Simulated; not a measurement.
# HgTe (Coloradoite): what the settings do to the optical spectrum

Settings are changed, step by step, from a base run on HgTe (Coloradoite). The cell comes from an older database entry, whose edges can differ from later determinations, mostly by under a per cent.

Main program and level: unnamed code; DFT, PBE, plane-wave PAW, default files, scalar-relativistic, independent-particle optical response without local fields.

The database entry behind the starting cell differs from later determinations by our own check (about 0.5 % short), so it need not match the best structure at ambient conditions.

### Step 1. The structure

The structure is cubic, space group F-43m (No. 216). The conventional cell has a = 6.429 Å, b = 6.429 Å, c = 6.429 Å, α = 90.00°, β = 90.00°, γ = 90.00°. Nearest to Hg lie 4 Te at 2.78 Å. Te has 4 Hg at 2.78 Å nearest. Farther neighbours and most contacts between anions are not listed.

Structure file:

```cif
data_structure
_symmetry_space_group_name_H-M 'F-43m'
_symmetry_Int_Tables_number 216
_cell_length_a 6.4290
_cell_length_b 6.4290
_cell_length_c 6.4290
_cell_angle_alpha 90.000
_cell_angle_beta 90.000
_cell_angle_gamma 90.000
_cell_volume 265.72
loop_
_atom_site_label
_atom_site_type_symbol
_atom_site_symmetry_multiplicity
_atom_site_Wyckoff_symbol
_atom_site_fract_x
_atom_site_fract_y
_atom_site_fract_z
_atom_site_occupancy
Hg1 Hg 4 a 0.00000 0.00000 0.00000 1
Te1 Te 4 c 0.25000 0.25000 0.25000 1
```

### Step 2. Spectrum

The spectrum is a sum over vertical transitions between filled and empty bands at the fixed density, so many empty bands are needed.

Input file input.yaml:

```yaml
crystal:
  lattice:
    - [0.0, 3.2145, 3.2145]
    - [3.2145, 0.0, 3.2145]
    - [3.2145, 3.2145, 0.0]
  atoms:
    - { symbol: Hg, position: [0.0, 0.0, 0.0] }
    - { symbol: Te, position: [0.75, 0.75, 0.75] }
kpoints:
  mp_grid: { grid: [8, 8, 8] }
scf:
  occupations: { method: fermi_dirac, width: 0.05 }
hamiltonian:
  xc: pbe
  pseudopotentials: { kind: paw }
output:
  optics:
    e_range: [0, 22]
    de: 0.05
    sigma: 0.15
    drude_damping: 0.1
    nscf_kmesh: { grid: [12, 12, 12] }
    bands: { spectra_wanted_up_to: 22 }
```

On the command line:

```console
dft run input.yaml --threads 4 --pin off --max-ram 8192MiB --backend cpu --events-out ev --progress --plain --runs-dir out
```

Numbers of over 12 decimals in the logs are rounded to 6 here.

Output:

```text
[...]
Crystal: 2 atoms, lattice volume = 66.431 Å³
Basis set: ecut = 420 eV, 1291 PW (Γ)
Bands: 22, of which v1, the nominal top of the filled ones, is band 18 counted from 1 (17 counted from 0)
[...]
Space group: F-43m (ITA 216), of the structure as read, at distance tolerance 4.1e-5 Å
k-points: 29 of 512 (time reversal used)
[...]
preconditioner: auto → none  [insulator: Δε(μ)=0.680 eV  Ē_g=10.698 eV  σ=0.050 eV  W_gap=0.73  n_scr=14 (ndim 8)  ℏωp=19.3 eV  f_vac=0.179  D(μ)=0.06/eV (n_scr^D=0)  ε∞_Penn≈4.3]
[...]
SCF 1 converged in 8 iterations: F = -20793.656907 eV  dr2 = 2.45e-12
[...]
SCF converged after 8 iterations
Free energy (F): -20793.656907 eV
[...]
Fermi energy:    9.053209 eV
[...]
(head of the table of spectra)
# intraband_term = drude
# n_periodic_directions = 3
# eps1_interband_at_0(xx yy zz xy xz yz) = 21.104428 21.104428 21.104428 -0.000000 -0.000000 0.000000
# eps1_interband_at_0_completed(xx yy zz) = 21.164765 21.164765 21.164765
# k_sum = mesh_cells
# eps2_relative_error = 0.0004
# drude_weight_relative_error = 0.0033
# eps1_interband_at_0_relative_error = 0.0062
# f_sum_interband_n_eff(xx yy zz) = 26.528120 26.528120 26.528120
# f_sum_interband_n_eff_momentum_only(xx yy zz) = 13.383689 13.383689 13.383689
# fermi_ev = 9.128476
# fermi_mp_grid = 12 12 12
# fermi_mp_shift = 0 0 0
# occupation_method = fermi_dirac
# smearing_width_ev = 5e-2
# drude_damping_ev = 1e-1
# drude_plasma_energy_squared_ev2(xx yy zz xy xz yz) = 0.105527 0.105527 0.105527 0.000000 -0.000000 -0.000000
# drude_plasma_energy_ev(xx yy zz) = 0.324849 0.324849 0.324849
# f_sum_intraband_n_eff(xx yy zz) = 0.005084 0.005084 0.005084
# f_sum_n_eff(xx yy zz) = 26.533204 26.533204 26.533204 of n_electrons = 36.000000
```

Run time: 25 s. Hardware: 4 threads of Intel Xeon 6975P-C (Granite Rapids), shared host; peak memory 1.4 GiB.

Numbers from this step:

- main peak of the optical conductivity above 1 eV, first axis: 4.242 eV
- centre of weight of the strongest loss peak in the window: 13.63 eV
- Drude plasma energy, first axis: 0.3248 eV
- bands summed: 57
- spectra valid up to: 32.27 eV
- program's estimate of the k-sum error in Im epsilon: 0.04 %
- electrons in the f-sum: 26.53

The Im ε, any direction has structure finer than the step of the table below, so its rows give means over 0.5 eV, whole bins alone (the curve runs from 0.3 to 22 eV). Peaks (eV: height): 1.80: 14.6, 4.20: 14.5, 5.85: 9.92.

The Im ε, any direction by photon energy; means over each step:

```tsv
photon energy (eV)	Im ε, any direction
1.0	5.83
1.5	9.99
2.0	13.1
2.5	9.33
3.0	7.64
3.5	7.59
4.0	11.4
4.5	10.6
5.0	7.51
5.5	7.14
6.0	8.42
6.5	5.24
7.0	3.79
7.5	2.75
8.0	2.09
8.5	2.18
9.0	2.26
9.5	2.17
10.0	1.43
10.5	1.01
11.0	1.02
11.5	1.08
12.0	0.999
12.5	0.998
13.0	0.805
13.5	0.806
14.0	0.703
14.5	0.524
15.0	0.584
15.5	0.593
16.0	0.500
16.5	0.548
17.0	0.695
17.5	0.771
18.0	0.711
18.5	0.633
19.0	0.539
19.5	0.539
20.0	0.490
20.5	0.443
21.0	0.499
21.5	0.481
```

### Step 3. Sum at the mesh points, 12×12×12

How good is the plain sum over mesh points?

input.yaml, as its differences from that of step 2:

```diff
@@ -22,2 +22,3 @@
     nscf_kmesh: { grid: [12, 12, 12] }
+    kdotp_interpolation: "off"
     bands: { spectra_wanted_up_to: 22 }
```

Output:

```text
[...]
Crystal: 2 atoms, lattice volume = 66.431 Å³
Basis set: ecut = 420 eV, 1291 PW (Γ)
Bands: 22, of which v1, the nominal top of the filled ones, is band 18 counted from 1 (17 counted from 0)
[...]
k-points: 29 of 512 (time reversal used)
[...]
SCF 1 converged in 8 iterations: F = -20793.656907 eV  dr2 = 2.45e-12
[...]
SCF converged after 8 iterations
Free energy (F): -20793.656907 eV
[...]
Fermi energy:    9.053209 eV
[...]
(head of the table of spectra)
# intraband_term = drude
# n_periodic_directions = 3
[...]
# eps1_interband_at_0_completed(xx yy zz) = 18.445796 18.445796 18.445796
# k_sum = mesh_points (output.optics.kdotp_interpolation: off)
# f_sum_interband_n_eff(xx yy zz) = 26.543982 26.543982 26.543982
# f_sum_interband_n_eff_momentum_only(xx yy zz) = 13.402455 13.402455 13.402455
# fermi_ev = 9.100870
# fermi_mp_grid = 12 12 12
# fermi_mp_shift = 0 0 0
# occupation_method = fermi_dirac
# smearing_width_ev = 5e-2
# intraband_participation_number = 14.909434 of 1728 mesh points
# intraband_mesh_spread = 1.492134
# drude_damping_ev = 1e-1
[...]
# drude_plasma_energy_ev(xx yy zz) = 0.164924 0.164924 0.164924
# intraband_mesh_error_estimate(xx yy zz lowest highest) = -0.732397 -0.732397 -0.732397 -0.732397 -0.732397
# f_sum_intraband_n_eff(xx yy zz) = 0.001310 0.001310 0.001310
# f_sum_n_eff(xx yy zz) = 26.545629 26.545629 26.545629 of n_electrons = 36.000000
```

Run time: 7.1 s. Hardware: 4 threads; peak memory 0.63 GiB.

Read-outs, printed or worked out from the files:

- centre of weight of the strongest loss peak in the window: 13.70 eV
- Drude plasma energy, first axis: 0.1649 eV
- spectra valid up to: 32.32 eV
- electrons in the f-sum: 26.55

The sum runs over mesh points 0.14 Å⁻¹ apart with no interpolation, so peaks are partly noise of the mesh, and the Drude plasma energy, a sum over the Fermi surface, isn't converged.

The Im ε has structure finer than the step of the table below, so its rows give means over 1 eV, whole bins alone (the curve runs from 0.3 to 22 eV). Peaks (eV: height): base run 1.8: 14.6, 4.2: 14.5, 5.8: 9.92; sum at the mesh points, 12×12×12 0.6: 12.6, 1.1: 9.12, 1.6: 15.0, 2.1: 13.4, 2.9: 9.47, 4.3: 14.4, 5.9: 11.4.

The runs together. The Im ε by photon energy; means over each step:

```tsv
photon energy (eV)	base run	sum at the mesh points, 12×12×12
1	6.19	7.45
2	12.0	12.0
3	7.83	7.58
4	10.8	10.9
5	7.56	7.79
6	7.59	7.48
7	3.85	3.77
8	2.20	2.26
9	2.26	2.22
10	1.47	1.47
11	1.04	1.05
12	1.02	1.03
13	0.839	0.817
14	0.696	0.694
15	0.576	0.578
16	0.517	0.520
17	0.685	0.688
18	0.714	0.712
19	0.556	0.562
20	0.490	0.482
21	0.481	0.496
```

The Drude plasma energy along the first axis goes from 0.325 to 0.165 eV and the centre of weight of the strongest loss peak goes from 13.6 to 13.7 eV, in 28 % of the base run's time.

### Step 4. Norm-conserving files

Norm-conserving potentials need a higher cutoff and treat the core region otherwise than PAW, so they check the potentials.

This step: DFT, PBE, plane waves, norm-conserving files, scalar-relativistic, independent-particle optical response without local fields.

input.yaml, as its differences from that of step 3:

```diff
@@ -14,3 +14,3 @@
   xc: pbe
-  pseudopotentials: { kind: paw }
+  pseudopotentials: { kind: nc }
 output:
@@ -22,3 +22,2 @@
     nscf_kmesh: { grid: [12, 12, 12] }
-    kdotp_interpolation: "off"
     bands: { spectra_wanted_up_to: 22 }
```

Output:

```text
[...]
Crystal: 2 atoms, lattice volume = 66.431 Å³
Basis set: ecut = 1120 eV, 5673 PW (Γ)
Bands: 22, of which v1, the nominal top of the filled ones, is band 18 counted from 1 (17 counted from 0)
[...]
k-points: 29 of 512 (time reversal used)
[...]
SCF 1 converged in 7 iterations: F = -7494.497997 eV  dr2 = 1.30e-8
[...]
SCF converged after 7 iterations
Free energy (F): -7494.497997 eV
[...]
Fermi energy:    9.105667 eV
[...]
(head of the table of spectra)
# intraband_term = drude
# n_periodic_directions = 3
[...]
# eps1_interband_at_0_completed(xx yy zz) = 21.264872 21.264872 21.264872
# k_sum = mesh_cells
# eps2_relative_error = 0.0006
# drude_weight_relative_error = 0.0116
# eps1_interband_at_0_relative_error = 0.0080
# f_sum_interband_n_eff(xx yy zz) = 27.369279 27.369279 27.369279
# f_sum_interband_n_eff_momentum_only(xx yy zz) = 29.452868 29.452868 29.452868
# fermi_ev = 9.180651
# fermi_mp_grid = 12 12 12
# fermi_mp_shift = 0 0 0
# occupation_method = fermi_dirac
# smearing_width_ev = 5e-2
# drude_damping_ev = 1e-1
[...]
# drude_plasma_energy_ev(xx yy zz) = 0.325631 0.325631 0.325631
# f_sum_intraband_n_eff(xx yy zz) = 0.005109 0.005109 0.005109
# f_sum_n_eff(xx yy zz) = 27.374387 27.374387 27.374387 of n_electrons = 36.000000
```

The job ended after 45 s (4 threads; peak memory 2.1 GiB).

Numbers from this step:

| Quantity | Value |
| --- | --- |
| main peak of the optical conductivity above 1 eV, first axis | 4.238 eV |
| centre of weight of the strongest loss peak in the window | 13.58 eV |
| Drude plasma energy, first axis | 0.3256 eV |
| bands summed | 59 |
| spectra valid up to | 33.37 eV |
| program's estimate of the k-sum error in Im epsilon | 0.06 % |
| electrons in the f-sum | 27.37 |

The Im ε has structure finer than the step of the table below, so its rows give means over 0.5 eV, whole bins alone (the curve runs from 0.3 to 22 eV). Peaks (eV: height): base run 1.80: 14.6, 4.20: 14.5, 5.85: 9.92; norm-conserving files 1.80: 14.7, 4.20: 14.5, 5.85: 9.92.

The runs together. Table of Im ε by photon energy; means over each step:

```tsv
photon energy (eV)	base run	norm-conserving files
1.0	5.83	5.88
1.5	9.99	10.1
2.0	13.1	13.1
2.5	9.33	9.33
3.0	7.64	7.65
3.5	7.59	7.61
4.0	11.4	11.5
4.5	10.6	10.6
5.0	7.51	7.50
5.5	7.14	7.15
6.0	8.42	8.41
6.5	5.24	5.23
7.0	3.79	3.79
7.5	2.75	2.75
8.0	2.09	2.10
8.5	2.18	2.19
9.0	2.26	2.27
9.5	2.17	2.17
10.0	1.43	1.43
10.5	1.01	1.01
11.0	1.02	1.02
11.5	1.08	1.08
12.0	0.999	1.00
12.5	0.998	1.000
13.0	0.805	0.805
13.5	0.806	0.806
14.0	0.703	0.703
14.5	0.524	0.525
15.0	0.584	0.586
15.5	0.593	0.595
16.0	0.500	0.502
16.5	0.548	0.551
17.0	0.695	0.698
17.5	0.771	0.775
18.0	0.711	0.713
18.5	0.633	0.635
19.0	0.539	0.542
19.5	0.539	0.542
20.0	0.490	0.493
20.5	0.443	0.445
21.0	0.499	0.502
21.5	0.481	0.484
```

The conductivity's main peak above 1 eV stays at 4.24 eV, the Drude plasma energy along the first axis goes from 0.325 to 0.326 eV and the centre of weight of the strongest loss peak stays at 13.6 eV, at 1.8 times the base run's time.

### Step 5. The ladder

Times are for 4 threads of Intel Xeon 6975P-C (Granite Rapids), shared host. Results by setting:

```tsv
no.	run	Drude plasma energy, first axis (eV)	centre of weight of the strongest loss peak in the window (eV)	time	memory (GiB)
1	spectrum	0.3248	13.63	25 s	1.4
2	sum at the mesh points, 12×12×12 (k not converged)	0.1649	13.70	7.1 s	0.63
3	norm-conserving files	0.3256	13.58	45 s	2.1
```

### Step 6. What came out

- main peak of the optical conductivity above 1 eV, first axis: 4.24 eV
- Drude plasma energy, first axis: 0.325 eV
- centre of weight of the strongest loss peak in the window, first axis: 13.6 eV

The Drude plasma energy along the first axis moves most in “sum at the mesh points, 12×12×12” (-49 %). It changes by under 1 % in “norm-conserving files”. Along x the bare Drude plasma energy is 0.3 eV; Re ε first rises through zero at 5.21 eV, higher, since interband strength adds to the carriers'. Im ε is 6.7 there, so the loss peak at that energy is weak. Across the runs of step 5 the Drude plasma energy, first axis runs from 0.165 eV (sum at the mesh points, 12×12×12 (k not converged)) to 0.326 eV (norm-conserving files), while the wall time spans a factor of 6.3. In the base run ε includes the program's bounded estimate of what the bands above those summed add. The carriers' damping of 0.1 eV is typed, not computed; at 0.8 eV the carriers give 0 % of Im ε along the first axis; the rest comes from the sum over bands, which at low energy also holds close bands and the noise of the mesh. Spin-orbit coupling is left out although heavy atoms are present. Bands touch or overlap by little at this level, so the carriers are few and their weight hangs on smearing, mesh and functional. The Fermi-Dirac width of 0.05 eV acts as an electron temperature of 580 K in the carriers' term.

[Logs are printed without paths, hosts, clocks, repeated set-up lines and the standing remarks that a program may print on its own settings, such as how far it seeks lower states.]

[Hosts, paths, dates, database ids (printed as entryN), source tags and the programs' standing remarks are cut or masked in the printed files.]
